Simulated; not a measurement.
# Magnetic state of GdCo2B2C from several starts

A self-consistent run ends on one state, which hangs on the start. Several orders of GdCo2B2C are therefore started and their energies compared.

Calculated with an electronic-structure code; PBEsol with U = 6 eV on Gd f; plane-wave spin-polarised DFT, collinear, default PAW files, self-consistent single point.

Most raw output is cut from this account.

In doubt: couplings from runs with rigid moments are approximate, which bears on exchange couplings and what follows from them.

**1. The structure**

It takes space group I4/mmm (No. 139, tetragonal). Conventional cell: a = 3.566 Å, b = 3.566 Å, c = 10.250 Å, α = 90.00°, β = 90.00°, γ = 90.00°. Gd has 4 C at 2.52 Å and 8 B at 2.94 Å nearest. Co has 4 B at 2.07 Å nearest. B has 1 C at 1.51 Å and 4 Co at 2.07 Å and 4 Gd at 2.94 Å nearest. Nearest to C lie 2 B at 1.51 Å and 4 Gd at 2.52 Å. Farther neighbours are not listed.

**2. Order 1, typed as ferro +++**

The first start has every moment pointing the same way.

Input file input.yaml:

```yaml
crystal:
  lattice:
    - [-1.782953, 1.782953, 5.124903]
    - [1.782953, -1.782953, 5.124903]
    - [1.782953, 1.782953, -5.124903]
  atoms:
    - { symbol: Gd, position: [0.0, 0.0, 0.0], spin: 7.0 }
    - { symbol: Co, position: [0.25, 0.75, 0.5], spin: 2.0 }
    - { symbol: Co, position: [0.75, 0.25, 0.5], spin: 2.0 }
    - { symbol: B, position: [0.646926, 0.646926, 0.0] }
    - { symbol: B, position: [0.353074, 0.353074, 0.0] }
    - { symbol: C, position: [0.5, 0.5, 0.0] }
magnetization:
  spin_polarized: true
kpoints:
  mp_grid: { grid: [14, 14, 14] }
hamiltonian:
  xc: pbesol
  hubbard:
    sites: [{ species: Gd, l: f, u_eff: 6.0 }]
    projectors: ortho-atomic
scf:
  occupations: { method: fermi_dirac, width: 0.1 }
  lower_state_search: "off"
checkpoint:
  write: ground.run
  compress: false
  write_wavefunctions: false
  write_every: 100000
```

Launch:

```bash
$ dft run input.yaml --threads 4 --pin off --max-ram 8192MiB --backend cpu --events-out ev --progress --plain --runs-dir out
```

The job ended after 48 s (4 threads of Arm Neoverse V1, shared host; peak memory 1.3 GiB).

Site moment by atom:

```csv
atom,site moment (μB)
Gd1,6.94
Co2,-0.17
Co3,-0.17
B4,0.00
B5,0.00
C6,-0.03
```

The run ends ferromagnetic, with moments up to 6.94 μB; some typed moments turned over.

**3. Run 2 (ferri ++−)**

Opposed moments come next; the k mesh has the same density, so that energies compare.

input.yaml: that of step 2 with these lines changed.

```diff
@@ -8,3 +8,3 @@
     - { symbol: Co, position: [0.25, 0.75, 0.5], spin: 2.0 }
-    - { symbol: Co, position: [0.75, 0.25, 0.5], spin: 2.0 }
+    - { symbol: Co, position: [0.75, 0.25, 0.5], spin: -2.0 }
     - { symbol: B, position: [0.646926, 0.646926, 0.0] }
@@ -29 +29,6 @@
   write_every: 100000
+output:
+  write_density: true
+  write_potential: true
+  elf: true
+  volumetric_format: npy
```

Wall time 2.1 min (4 threads); peak memory 1.4 GiB.

Site moment by atom:

```csv
atom,site moment (μB)
Gd1,6.94
Co2,-0.17
Co3,-0.17
B4,0.00
B5,0.00
C6,-0.03
```

The run ends ferromagnetic, with moments up to 6.94 μB; some typed moments turned over.

Spin density in the ac plane of the conventional cell at fractional y = 0.000, with atoms of Gd and Co and B and C within 0.2 Å of it.

Values in e/Å³, 24 rows by 14 columns, each cell a mean:
```
 9  6  2  0  0  0  0  0  0  0  0  1  3  7
 1  1  0  0  0  0  0  0  0  0  0  0  0  1
 0  0  0  0  0  0  0  0  0  0  0  0  0  0
 0  0  0  0  0  0  0  0  0  0  0  0  0  0
 0  0  0  0  0  0  0  0  0  0  0  0  0  0
 0  0  0  0  0  0  0 -1  0  0  0  0  0  0
 0  0  0  0  0  0  0  0  0  0  0  0  0  0
 0  0  0  0  0  0  0  0  0  0  0  0  0  0
 0  0  0  0  0  0  0  0  0  0  0  0  0  0
 0  0  0  0  0  0  0  0  0  0  0  0  0  0
 0  0  0  0  0  0  0  0  0  0  0  0  0  0
 0  0  0  0  0  0  0  0  0  0  0  0  0  0
 0  0  0  0  0  0  0  0  0  0  0  0  0  0
 0  0  0  0  0  0  0  0  0  0  0  0  0  0
 0  0  0  0  0  0  0  0  0  0  0  0  0  0
 0  0  0  0  0  0  0  0  0  0  0  0  0  0
 0  0  0  0  0  0  0  0  0  0  0  0  0  0
 0  0  0  0  0  0  0 -1  0  0  0  0  0  0
 0  0  0  0  0  0  0  0  0  0  0  0  0  0
 0  0  0  0  0  0  0  0  0  0  0  0  0  0
 0  0  0  0  0  0  0  0  0  0  0  0  0  0
 0  0  0  0  0  0  0  0  0  0  0  0  0  0
 3  2  1  0  0  0  0  0  0  0  0  0  1  3
13  8  3  0  0  0  0  0  0  0  0  1  5 10
```
Columns run along a (3.6 Å), rows up along c (10.2 Å), edges of the conventional cell, whose origin can differ from the input's. Atoms in or near the plane, at fractional coordinates: Gd at (0.00, 0.00), Co at (0.50, 0.25), Co at (0.50, 0.75), B at (0.00, 0.65), B at (0.00, 0.35), C at (0.00, 0.50).

Valence density in the ac plane of the conventional cell at fractional y = 0.000, with atoms of Gd and Co and B and C within 0.2 Å of it. It is the smooth field of the valence electrons, not physical close to the nuclei.

Values in e/Å³, 24 rows by 14 columns, each cell a mean:
```
10  8  4  2  0  0  0  0  0  0  1  2  6  9
 3  2  1  1  0  0  0  0  0  0  0  1  2  3
 0  0  0  0  0  0  0  0  0  0  0  0  0  0
 0  0  0  0  0  0  0  1  0  0  0  0  0  0
 0  0  0  0  1  2  5  6  4  1  0  0  0  0
 0  0  0  1  2  9 28 40 21  5  1  0  0  0
 1  1  0  1  1  6 18 26 14  3  1  1  0  1
 1  1  1  1  1  1  2  2  2  1  1  1  1  1
 0  1  1  0  0  0  0  0  0  0  0  1  1  1
 1  1  1  0  0  0  0  0  0  0  0  0  1  1
 2  1  1  0  0  0  0  0  0  0  0  1  1  2
 2  2  1  1  0  0  0  0  0  0  0  1  1  2
 2  2  1  1  0  0  0  0  0  0  0  1  1  2
 1  1  1  0  0  0  0  0  0  0  0  1  1  1
 1  1  1  0  0  0  0  0  0  0  0  0  1  1
 0  1  1  0  0  0  1  1  0  0  0  1  1  1
 1  1  1  1  1  2  5  6  4  1  1  1  1  1
 0  0  0  1  2  9 28 40 21  5  1  0  0  0
 0  0  0  0  1  6 18 26 14  3  1  0  0  0
 0  0  0  0  0  1  2  2  1  1  0  0  0  0
 0  0  0  0  0  0  0  0  0  0  0  0  0  0
 1  1  0  0  0  0  0  0  0  0  0  0  1  1
 6  4  2  1  0  0  0  0  0  0  0  1  3  5
12 10  5  2  1  0  0  0  0  0  1  3  7 11
```
Columns run along a (3.6 Å), rows up along c (10.2 Å), edges of the conventional cell, whose origin can differ from the input's. Atoms in or near the plane, at fractional coordinates: Gd at (0.00, 0.00), Co at (0.50, 0.25), Co at (0.50, 0.75), B at (0.00, 0.65), B at (0.00, 0.35), C at (0.00, 0.50).

ELF in the ac plane of the conventional cell at fractional y = 0.000, with atoms of Gd and Co and B and C within 0.2 Å of it. It is the smooth field of the valence electrons, not physical close to the nuclei.

Ten even steps from '0' (0.06) to '9' (0.93), each cell a mean:
```
57862000004787
77630000001467
32100111110012
11111111111111
22111245311122
43212699841133
56522488732355
13653223223652
01454211124530
66653211124666
88864200135788
14775200136763
45775200136775
88764210125788
34553211124543
01453211124630
35642345323564
55422699841245
33211588731123
11111123211111
11011111111111
54210011100134
88751000002688
36873000015885
```
Columns run along a (3.6 Å), rows up along c (10.2 Å), edges of the conventional cell, whose origin can differ from the input's. Atoms in or near the plane, at fractional coordinates: Gd at (0.00, 0.00), Co at (0.50, 0.25), Co at (0.50, 0.75), B at (0.00, 0.65), B at (0.00, 0.35), C at (0.00, 0.50).

**4. Start 3: antiferro q=(0,1/2,0) +−+−−+**

Wavevectors q are in fractions of the reciprocal vectors of the first cell as typed.

The cell is doubled to 12 atoms to hold this order.

input.yaml, the sections that differ from step 3:

```yaml
crystal:
  lattice:
    - [-1.782953, 1.782953, 5.124903]
    - [3.565906, -3.565906, 10.249806]
    - [1.782953, 1.782953, -5.124903]
  atoms:
    - { symbol: Gd, position: [0.0, 0.0, 0.0], spin: 7.0 }
    - { symbol: Gd, position: [0.0, 0.5, 0.0], spin: -7.0 }
    - { symbol: Co, position: [0.25, 0.375, 0.5], spin: 2.0 }
    - { symbol: Co, position: [0.25, 0.875, 0.5], spin: -2.0 }
    - { symbol: Co, position: [0.75, 0.125, 0.5], spin: -2.0 }
    - { symbol: Co, position: [0.75, 0.625, 0.5], spin: 2.0 }
    - { symbol: B, position: [0.646926, 0.323463, 0.0] }
    - { symbol: B, position: [0.646926, 0.823463, 0.0] }
    - { symbol: B, position: [0.353074, 0.176537, 0.0] }
    - { symbol: B, position: [0.353074, 0.676537, 0.0] }
    - { symbol: C, position: [0.5, 0.25, 0.0] }
    - { symbol: C, position: [0.5, 0.75, 0.0] }
kpoints:
  mp_grid: { grid: [14, 7, 14] }
# magnetization, hamiltonian, scf, checkpoint: as in step 3
# output: removed
```

Wall time 2.6 min (4 threads); peak memory 5.7 GiB.

Site moment by atom:

```csv
atom,site moment (μB)
Gd1,6.94
Gd2,-6.94
Co3,0.03
Co4,-0.03
Co5,-0.03
Co6,0.03
B7,0.00
B8,0.00
B9,0.00
B10,0.00
C11,0.00
C12,0.00
```

The run ends antiferromagnetic, with moments up to 6.94 μB; some typed moments fell under 0.15 μB, 0.0843 meV an atom above the first run in free energy.

**5. Start 4: antiferro q=(1/2,1/2,1/2) +−+−+−**

The density is converged from the given moments; the state reached depends on that start.

This order needs a doubled cell of 12 atoms.

This run holds the same structure in another cell (a 5.712 → 11.423 Å, b 11.423 → 10.250 Å, c 5.712 → 3.566 Å, α 143.6 → 90.0°, β 143.6 → 71.8°, γ 52.4 → 26.2°).

input.yaml, the sections that differ from step 4:

```yaml
crystal:
  lattice:
    - [-3.565906, 3.565906, 10.249806]
    - [0.0, 0.0, 10.249806]
    - [0.0, 3.565906, 0.0]
  atoms:
    - { symbol: Gd, position: [0.0, 0.0, 0.0], spin: 7.0 }
    - { symbol: Gd, position: [0.5, 0.0, 0.0], spin: -7.0 }
    - { symbol: Co, position: [0.5, 0.75, 0.5], spin: 2.0 }
    - { symbol: Co, position: [0.0, 0.75, 0.5], spin: -2.0 }
    - { symbol: Co, position: [0.0, 0.25, 0.5], spin: 2.0 }
    - { symbol: Co, position: [0.5, 0.25, 0.5], spin: -2.0 }
    - { symbol: B, position: [0.0, 0.646926, 0.0] }
    - { symbol: B, position: [0.5, 0.646926, 0.0] }
    - { symbol: B, position: [0.0, 0.353074, 0.0] }
    - { symbol: B, position: [0.5, 0.353074, 0.0] }
    - { symbol: C, position: [0.0, 0.5, 0.0] }
    - { symbol: C, position: [0.5, 0.5, 0.0] }
kpoints:
  mp_grid: { grid: [7, 14, 14] }
# magnetization, hamiltonian, scf, checkpoint: as in step 4
```

The job ended after 2.4 min (4 threads; peak memory 2.5 GiB; 9.4 min of CPU time).

The run ends antiferromagnetic, with moments up to 6.93 μB; some typed moments fell under 0.15 μB, 0.743 meV an atom above the first run in free energy.

**6. Start 5: antiferro q=(0,1/2,0) +−+−+−**

The cell is doubled to 12 atoms to hold this order.

input.yaml, the sections that differ from step 5:

```yaml
crystal:
  lattice:
    - [-1.782953, 1.782953, 5.124903]
    - [3.565906, -3.565906, 10.249806]
    - [1.782953, 1.782953, -5.124903]
  atoms:
    - { symbol: Gd, position: [0.0, 0.0, 0.0], spin: 7.0 }
    - { symbol: Gd, position: [0.0, 0.5, 0.0], spin: -7.0 }
    - { symbol: Co, position: [0.25, 0.375, 0.5], spin: 2.0 }
    - { symbol: Co, position: [0.25, 0.875, 0.5], spin: -2.0 }
    - { symbol: Co, position: [0.75, 0.125, 0.5], spin: 2.0 }
    - { symbol: Co, position: [0.75, 0.625, 0.5], spin: -2.0 }
    - { symbol: B, position: [0.646926, 0.323463, 0.0] }
    - { symbol: B, position: [0.646926, 0.823463, 0.0] }
    - { symbol: B, position: [0.353074, 0.176537, 0.0] }
    - { symbol: B, position: [0.353074, 0.676537, 0.0] }
    - { symbol: C, position: [0.5, 0.25, 0.0] }
    - { symbol: C, position: [0.5, 0.75, 0.0] }
kpoints:
  mp_grid: { grid: [14, 7, 14] }
# magnetization, hamiltonian, scf, checkpoint: as in step 5
```

Wall time 5.7 min (4 threads); peak memory 5.6 GiB.

The run ends antiferromagnetic, with moments up to 6.94 μB; some typed moments fell under 0.15 μB, 0.0843 meV an atom above the first run in free energy.

**7. Ranking**

Lowest of the starts tried; no proof of the ground state; magnetic atoms are those with over 0.25 μB in the lowest state with moments; «order kept» is no where a typed moment turned over or fell under 0.15 μB. Ranking, by row:

```csv
typed order,final state,order kept,energy over the lowest (meV an atom),energy (meV a magnetic atom),largest moment (μB),net moment (μB a cell),atoms
ferri ++-,ferromagnetic,no,0,0,6.939,6.766,6
ferro +++,ferromagnetic,no,0.001,0.006,6.939,6.766,6
"antiferro q=(0,1/2,0) +-+--+",antiferromagnetic,no,0.085,0.511,6.94,0,12
"antiferro q=(0,1/2,0) +-+-+-",antiferromagnetic,no,0.085,0.511,6.94,0,12
"antiferro q=(1/2,1/2,1/2) +-+-+-",antiferromagnetic,no,0.744,4.463,6.933,0,12
```

**8. What came out**

* lowest state found: ferromagnetic (typed ferri ++−)
* largest site moment in that state: 6.94 μB
* net moment a cell in that state: 6.77 μB
* next state: antiferromagnetic, 0.511 meV a magnetic atom higher

In words: Of the runs that finished, the ferromagnetic state from the start «ferri ++−» lies lowest, with moments up to 6.94 μB, 0.51 meV a magnetic atom below the next, an antiferromagnetic state. The two lowest states lie so close that the mesh, the functional or spin–orbit coupling could swap them. A coupling run on the lowest state with moments reads a negative rotation (-1.9 meV a cell at q = (0.00, -0.50, 0.00) of its cell, a point of a coarse mesh), so another order, collinear or not, may lie lower; for orders in the ranking the self-consistent energies outweigh this reading. These are free energies at a smearing of 0.1 eV; extrapolated to zero width the step to the next state is 1.55 meV a magnetic atom.

**Limits.** Only free energies at a smearing of 0.1 eV are compared; with states at the Fermi level the differences shift at zero width. Only 3 distinct end states were reached, which is no proof of the ground state: further patterns and wavevectors are not in the ranking. The cell is a computed entry of a database, at its computed volume; whether it is the phase that this substance takes at low temperature was not checked, so the results belong to this structure alone. The program's own search for lower states was off in the run that this rests on. The 4f shell is half filled, so it carries no orbital moment to first order.

[Logs and program files are shortened in this print: banners, set-up blocks, solver, clock and traceback lines can be left out without a mark of their own.]

[Logs are printed without paths, hosts, clocks, repeated set-up lines and the standing remarks that a program may print on its own settings, such as how far it seeks lower states.]

[Hosts, paths, dates, database ids (printed as entryN), source tags and the programs' standing remarks are cut or masked in the printed files.]

[Where a cell is said to come from a database of computed structures, the database is the Materials Project.]
